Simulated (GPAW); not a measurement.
# Bi2SO2 (Pnnm): one start, several treatments of the self-energy

Wanted: the gap of Bi2SO2 (Pnnm) under several approximations, with cost.

Program: GPAW 26.7.0. Level of theory: LDA and many-body steps on it, plane waves. Results are calculated unless marked as measured.

## (1) The starting structure

It takes space group Pnnm (No. 58, orthorhombic). Conventional cell: a = 3.877 Å, b = 11.964 Å, c = 3.843 Å, α = 90.00°, β = 90.00°, γ = 90.00°. Bi has 4 O at 2.24 to 2.38 Å and 2 S at 3.05 Å nearest. Nearest to S lie 4 Bi at 3.05 Å. O has 4 Bi at 2.24 to 2.38 Å nearest. Farther neighbours and most contacts between anions are not listed.

Coordinates:

```xyz
10
Lattice="3.8773 0.0000 0.0000 0.0000 11.9637 0.0000 0.0000 0.0000 3.8426" Properties=species:S:1:pos:R:3 pbc="T T T"
Bi    1.6259   10.2424    1.9213
Bi    2.2514    1.7213    1.9213
Bi    3.5645    7.7032    0.0000
Bi    0.3128    4.2605    0.0000
S     0.0000    0.0000    0.0000
S     1.9386    5.9818    1.9213
O     1.7099    8.9621    0.0000
O     2.1674    3.0016    0.0000
O     3.6485    8.9834    1.9213
O     0.2288    2.9803    1.9213
```

The cell and positions are those that the Materials Project relaxed with its own functionals (PBE, PBE+U or r2SCAN), kept fixed. Spin-orbit coupling is left out unless a step names it.

## (2) Empty states on the mesh, 4×1×4 mesh, 222 bands

This step: GPAW 26.7.0; DFT, LDA, plane waves, PAW.

The sums over transitions need many empty states on a uniform mesh; this step solves for them.

Input file run.py:

```python
import json
import numpy as np
from gpaw.mpi import world
from gpaw import GPAW

calc = GPAW('gs.gpw').fixed_density(kpts={'size': (4, 1, 4), 'gamma': True},
    nbands=259,
    convergence={'bands': 222},
    txt='nscf.txt')
calc.write('full.gpw', mode='all')
res = {}
kpts = calc.get_ibz_k_points()
res['kpts'] = kpts
res['eigenvalues'] = [calc.get_eigenvalues(kpt=k) for k in range(len(kpts))]
res['n_electrons'] = calc.get_number_of_electrons()

if world.rank == 0:
    with open('result.json', 'w') as f:
        json.dump(res, f, default=lambda x: x.tolist())
```

On the command line:

```sh
> mpirun -n 4 gpaw python run.py
```

Numbers of over 12 decimals in the logs are rounded to 6 here.

What it wrote:

```text
Diagonalizing LCAO Hamiltonian
Converting LCAO to pw mode
convergence criteria:
- Maximum integral of absolute [eigenst]ate change: 4e-08 eV^2 / valence electron
maximum number of iterations: 100

SCF iterations
|iter     |     time |      energy | eigst |  dens |
|iter:   1|  |             | +3.89 |       |
|iter:   2|  |             | +2.67 |       |
|iter:   3|  |             | +1.55 |       |
[...]
|iter:  13|  |             | -6.87 |       |
|iter:  14|  |             | -7.17 |       |
|iter:  15|  |             | -7.72c|       |
SCF steps: 15
  __  _  _
 | _ |_)|_||  |
 |__||  | ||/\| - 26.7.0

Input parameters:
  mode=PW(ecut=600.0),
  convergence={'bands': 222},
  gpts=array([24, 70, 24]),
  kpts=MonkhorstPack(size=(4, 1, 4), gamma=True),
  maxiter=100,
  nbands=259,
  occupations=Occupations(name='fermi-dirac', width=0.001, fixmagmom=False),
  parallel={},
  xc=XC(name='LDA')
# Writing to full.gpw (mode='all')
  [... matrices ...]

timing:  # [seconds]
  Total: 0.334  # ━━━━━━━━━━━━━━━━━━━━━━━━━━━━━━━━━━━━━━━━━━━━━━━━━━━━━━━━━━━
```

Elapsed: 2.5 min, on 4 MPI ranks of Intel Xeon 6975P-C (Granite Rapids), shared host; peak memory 1.3 GiB.

Numbers from this step:

* gap: 0.7403 eV
* k of the valence top: 0.5, 0, 0
* k of the conduction bottom: 0, 0, 0
* least direct gap: 1.074 eV
* k points computed: 9
* lowest point of the top converged band, above the valence top: 48.82 eV

On this mesh the gap is 0.740 eV.

## (3) G0W0, Godby-Needs plasmon pole

Now the one-shot GW correction: screening in the RPA, then the self-energy of the levels asked for.

This step: G0W0 with a vertex from the rALDA kernel on LDA, plane waves, PAW.

Input file run.py:

```python
import json
import numpy as np
from gpaw.mpi import world
from gpaw.response.g0w0 import G0W0

gw = G0W0('full.gpw',
    filename='gw',
    kpts=[0, 6],
    bands=(46, 50),
    ecut=65,
    nbands=212,
    integrate_gamma='WS',
    ppa=True,
    xc='rALDA',
    fxc_mode=None,
    fxc_modes=['GWP', 'GWS', 'GWG'],
    do_GW_too=True)
gw.calculate()
res = {mode: {k: v for k, v in r.items() if k != 'sigma_eskwn'}
       for mode, r in gw.all_results.items()}

if world.rank == 0:
    with open('result.json', 'w') as f:
        json.dump(res, f, default=lambda x: x.tolist())
```

On the command line:

```sh
> mpirun -n 4 gpaw python run.py
```

What it wrote:

```text
Using integrator: PointIntegrator
FrequencyGridDescriptor(from 0.000+0.000j to 0.000+27.211j eV, 2 points)
Nonperiodic BCs:  [False False False]
Using integrator: PointIntegrator
FrequencyGridDescriptor(from 0.000+0.000j to 0.000+27.211j eV, 2 points)
Nonperiodic BCs:  [False False False]
  ___  _ _ _
 |   || | | |
 | | || | | |
 |__ ||_____|
 |___|

BZ k-points: Symmetries present (total): 4

  [... matrices ...]
16 k-points: 4 x 1 x 4 Monkhorst-Pack grid + [1/8,0.000000,1/8]
9 k-points in the irreducible part of the Brillouin zone
       k-points in crystal coordinates                weights
   0:     0.00000000    0.00000000    0.00000000          1/16
   1:     0.00000000    0.00000000    0.25000000          2/16
   2:     0.00000000    0.00000000    0.50000000          1/16
   3:     0.25000000    0.00000000    0.00000000          2/16
   4:     0.25000000    0.00000000    0.25000000          4/16
   5:     0.25000000    0.00000000    0.50000000          2/16
   6:     0.50000000    0.00000000    0.00000000          1/16
   7:     0.50000000    0.00000000    0.25000000          2/16
   8:     0.50000000    0.00000000    0.50000000          1/16

Distributing spins, k-points and bands (1 x 2 x 4) over 4 processes
Number of blocks: 1

Quasi particle states:
k-points (IBZ indices): [0, 6]
Band range: (46, 50)
  [... matrices ...]
Computational parameters:
Plane wave cut-off: 65 eV
Number of bands: 212
Coulomb cutoff: None
Broadening: 0.1 eV

fxc modes: GW, GWG, GWP, GWS
Kernel: rALDA
Using Godby-Needs plasmon-pole approximation:
  Fitting energy: i*E0, E0 = 1.000 Hartree
Summing all q:

Calculating screened Coulomb potential
No Coulomb truncation
FrequencyGridDescriptor(from 0.000+0.000j to 0.000+27.211j eV, 2 points)
Removing empty qpoint cache files...

Calculating chi0 body with:
    Ground state adapter containing:
    Number of spins: 1
    Number of kpoints: 16
    Number of irreducible kpoints: 9
    Number of completely occupied states: 48
    Number of partially occupied states: 48
    Occupied states memory: 29.53125 M / cpu

    Linear response parametrization:
    q_c: [0.0, 0.0, 0.0]
    Number of frequency points: 2
    Planewave cutoff: 65.0
    Number of bands: 212
    Number of planewaves: 219
    Broadening (eta): 1e-06
    comm.size: 4
    kncomm.size: 4
    blockcomm.size: 1

    Memory estimate of potentially large arrays:
        chi0_wGG: 1.463654 M / cpu
Integrating chi0 body.

Symmetries of q_c:
    Direct symmetries (Uq -> q): 4
    Indirect symmetries (TUq -> q): 0
In total 4 allowed symmetries.

  [... matrices ...]
9 groups of equivalent kpoints. 43.75% reduction.

Integral kind: response function
Integrating chi0 head and wings.

Symmetries of q_c:
    Direct symmetries (Uq -> q): 4
    Indirect symmetries (TUq -> q): 0
In total 4 allowed symmetries.

  [... matrices ...]
9 groups of equivalent kpoints. 43.75% reduction.

Integral kind: response function wings
Calculating rALDA kernel at 65.0 eV cutoff
q point 0 complete
q point 1 complete
q point 2 complete
q point 3 complete
q point 4 complete
q point 5 complete
q point 6 complete
q point 7 complete
q point 8 complete

Calculating chi0 body with:
    Ground state adapter containing:
    Number of spins: 1
    Number of kpoints: 16
[... the further q-points ...]

Results:
f:      Occupation numbers
eps:     KS-eigenvalues [eV]
vxc:     KS vxc [eV]
exx:     Exact exchange [eV]
sigma:   Self-energies [eV]
dsigma:  Self-energy derivatives
Z:       Renormalization factors
qp:      QP-energies [eV]

k-point 0 (0): (0.000, 0.000, 0.000)                GWP
band       f     eps     vxc     exx   sigma  dsigma       Z      qp
                                                                  GWP
  46   1.000   6.100 -15.502 -18.245   2.769  -0.308   0.765   6.120
  47   1.000   6.188 -15.338 -17.497   2.238  -0.292   0.774   6.249
  48   0.000   7.261 -14.569 -10.665  -3.054  -0.236   0.809   7.949
  49   0.000   7.890 -14.978 -10.774  -3.014  -0.241   0.806   8.848
                                                                  GWS
  46   1.000   6.100 -15.502 -18.245   2.870  -0.270   0.787   6.200
  47   1.000   6.188 -15.338 -17.497   2.400  -0.257   0.796   6.380
[...]
GWG
[...]
GW
[...]
k-point 1 (6): (0.500, 0.000, 0.000)                GWP
band       f     eps     vxc     exx   sigma  dsigma       Z      qp
                                                                  GWP
[...]
GWS
[...]
GWG
[...]
GW
[...]
47   1.000   6.521 -17.837 -19.726   2.410  -0.279   0.782   6.928
  48   0.000   9.268 -15.828 -11.791  -2.891  -0.247   0.802  10.187
  49   0.000   9.268 -15.828 -11.791  -2.891  -0.247   0.802  10.187
```

Wall time 26 min (4 MPI ranks); peak memory 12 GiB; 1.7 h of CPU time.

This step gave:

```yaml
gap_with_the_vertex_in_the_polarisability: 0.9885 eV
gap_with_the_vertex_in_the_self_energy: 1.288 eV
gap_with_the_vertex_in_both: 1.203 eV
g0w0_gap_on_the_points_computed: 1.090 eV
least_direct_g0w0_gap_on_the_computed_points: 1.772 eV
z_at_the_valence_top: 0.7817
z_at_the_conduction_bottom: 0.8166
starting_gap_on_the_mesh: 0.7403 eV
k_of_the_valence_top: 0.5, 0, 0
k_of_the_conduction_bottom: 0, 0, 0
```

The gap on the mesh goes from 0.74 eV to 1.09 eV, a correction of +0.35 eV.

## (4) G0W0 with rALDA vertex

run.py, as its differences from that of step 3:

```diff
@@ -9,4 +9,4 @@
     bands=(46, 50),
-    ecut=65,
-    nbands=212,
+    ecut=39,
+    nbands=98,
     integrate_gamma='WS',
@@ -14,5 +14,3 @@
     xc='rALDA',
-    fxc_mode=None,
-    fxc_modes=['GWP', 'GWS', 'GWG'],
-    do_GW_too=True)
+    fxc_mode='GWG')
 gw.calculate()
```

On the command line:

```sh
> mpirun -n 4 gpaw python run.py
```

What it wrote:

```text
Using integrator: PointIntegrator
FrequencyGridDescriptor(from 0.000+0.000j to 0.000+27.211j eV, 2 points)
Nonperiodic BCs:  [False False False]
Using integrator: PointIntegrator
FrequencyGridDescriptor(from 0.000+0.000j to 0.000+27.211j eV, 2 points)
Nonperiodic BCs:  [False False False]
  ___  _ _ _
 |   || | | |
 | | || | | |
 |__ ||_____|
 |___|

BZ k-points: Symmetries present (total): 4

  [... matrices ...]
16 k-points: 4 x 1 x 4 Monkhorst-Pack grid + [1/8,0.000000,1/8]
9 k-points in the irreducible part of the Brillouin zone
       k-points in crystal coordinates                weights
   0:     0.00000000    0.00000000    0.00000000          1/16
   1:     0.00000000    0.00000000    0.25000000          2/16
   2:     0.00000000    0.00000000    0.50000000          1/16
[...]
7:     0.50000000    0.00000000    0.25000000          2/16
   8:     0.50000000    0.00000000    0.50000000          1/16

Distributing spins, k-points and bands (1 x 2 x 4) over 4 processes
Number of blocks: 1

Quasi particle states:
k-points (IBZ indices): [0, 6]
Band range: (46, 50)
  [... matrices ...]
Computational parameters:
Plane wave cut-off: 39 eV
Number of bands: 98
Coulomb cutoff: None
Broadening: 0.1 eV

fxc modes: GWG
Kernel: rALDA
Using Godby-Needs plasmon-pole approximation:
  Fitting energy: i*E0, E0 = 1.000 Hartree
Summing all q:

Calculating screened Coulomb potential
No Coulomb truncation
FrequencyGridDescriptor(from 0.000+0.000j to 0.000+27.211j eV, 2 points)
Removing empty qpoint cache files...

Calculating chi0 body with:
    Ground state adapter containing:
    Number of spins: 1
    Number of kpoints: 16
    Number of irreducible kpoints: 9
    Number of completely occupied states: 48
    Number of partially occupied states: 48
[...]
q_c: [0.0, 0.0, 0.0]
    Number of frequency points: 2
    Planewave cutoff: 39.0
    Number of bands: 98
    Number of planewaves: 93
    Broadening (eta): 1e-06
    comm.size: 4
    kncomm.size: 4
    blockcomm.size: 1

    Memory estimate of potentially large arrays:
        chi0_wGG: 0.263947 M / cpu
Integrating chi0 body.

Symmetries of q_c:
    Direct symmetries (Uq -> q): 4
    Indirect symmetries (TUq -> q): 0
In total 4 allowed symmetries.

  [... matrices ...]
9 groups of equivalent kpoints. 43.75% reduction.

Integral kind: response function
Integrating chi0 head and wings.

Symmetries of q_c:
    Direct symmetries (Uq -> q): 4
    Indirect symmetries (TUq -> q): 0
In total 4 allowed symmetries.

  [... matrices ...]
9 groups of equivalent kpoints. 43.75% reduction.

Integral kind: response function wings
Calculating rALDA kernel at 39.0 eV cutoff
q point 0 complete
q point 1 complete
q point 2 complete
[...]
q point 7 complete
q point 8 complete

Calculating chi0 body with:
    Ground state adapter containing:
    Number of spins: 1
    Number of kpoints: 16
[... the further q-points ...]

Results:
f:      Occupation numbers
eps:     KS-eigenvalues [eV]
vxc:     KS vxc [eV]
exx:     Exact exchange [eV]
sigma:   Self-energies [eV]
dsigma:  Self-energy derivatives
Z:       Renormalization factors
qp:      QP-energies [eV]

k-point 0 (0): (0.000, 0.000, 0.000)                GWG
band       f     eps     vxc     exx   sigma  dsigma       Z      qp
                                                                  GWG
  46   1.000   6.100 -15.502 -18.245   3.262  -0.290   0.775   6.503
  47   1.000   6.188 -15.338 -17.497   2.823  -0.276   0.784   6.708
  48   0.000   7.261 -14.569 -10.665  -2.391  -0.209   0.827   8.513
[...]
k-point 1 (6): (0.500, 0.000, 0.000)                GWG
band       f     eps     vxc     exx   sigma  dsigma       Z      qp
                                                                  GWG
[...]
48   0.000   9.268 -15.828 -11.791  -2.356  -0.232   0.812  10.633
  49   0.000   9.268 -15.828 -11.791  -2.356  -0.232   0.812  10.633
```

Elapsed: 6 min, on 4 MPI ranks; peak memory 6.4 GiB.

Numbers from this step:

| Property | Result |
| --- | --- |
| quasiparticle gap on the points computed | 1.223 eV |
| least direct quasiparticle gap on the computed points | 1.804 eV |
| Z at the valence top | 0.7847 |
| Z at the conduction bottom | 0.8270 |
| starting gap on the mesh | 0.7403 eV |
| k of the valence top | 0.5, 0, 0 |
| k of the conduction bottom | 0, 0, 0 |

Against G0W0 in GPAW (4×1×4 mesh, 212 bands, screening to 65 eV, Godby-Needs plasmon pole), the gap moves by +0.132 eV.

## (5) Side by side

Times are wall times on 4 MPI ranks of Intel Xeon 6975P-C (Granite Rapids), shared host, good to a factor of about two.

```tsv
run	mesh	bands	screening cutoff (eV)	DFT gap (eV)	gap on the mesh (eV)	direct (eV)	time
G0W0, Godby-Needs plasmon pole	4×1×4	212	65	0.740	1.090	1.772	26 min
G0W0 with rALDA vertex	4×1×4	98	39	0.740	1.223	1.804	6 min
```

## (6) What came out

| Quantity | Value |
| --- | --- |
| G0W0, Godby-Needs plasmon pole | 1.090 eV |
| G0W0 with rALDA vertex | 1.223 eV |
| known limits | not at the basis limit; no spin-orbit coupling; coarse k mesh |

What this shows: G0W0 with rALDA vertex: +0.132 eV against G0W0, Godby-Needs plasmon pole, at other bands or cutoff, so not like for like. With the rALDA kernel as a vertex the gap is 0.99 eV (in the polarisability), 1.29 eV (in the self-energy) and 1.20 eV (in both), against 1.09 eV without. Bands and cutoff are finite, so the gap is not at the basis limit. The miss can reach some tenths of an eV and take either sign; the mesh is an error of its own. These stock PAW sets were not made for GW. In the G0W0 runs levels were corrected at 2 k points alone, so a gap called «on the mesh» is the least over those, and an edge elsewhere would be missed. The 4×1×4 mesh is coarse for this cell, which bears on the long-range parts of exchange and screening. Mesh or cutoff lie under what a gap needs, so these runs test behaviour and cost; their gaps are not to be quoted. Where an edge is built on 6p states of lead, bismuth or thallium, scalar-relativistic gaps usually stand too wide, by a few tenths to over one eV. The many-body steps are scalar-relativistic: spin-orbit coupling is not in them.

[Paths, hosts, dates, memory and timing lines, banners, echoed tables and standing remarks are left out of the program output.]

[Logs are printed without paths, hosts, clocks, repeated set-up lines and the standing remarks that a program may print on its own settings, such as how far it seeks lower states.]

[Runs of the session that timed out or met a known fault of the program may be left out.]

[Hosts, paths, dates, database ids (printed as entryN), source tags and the programs' standing remarks are cut or masked in the printed files.]
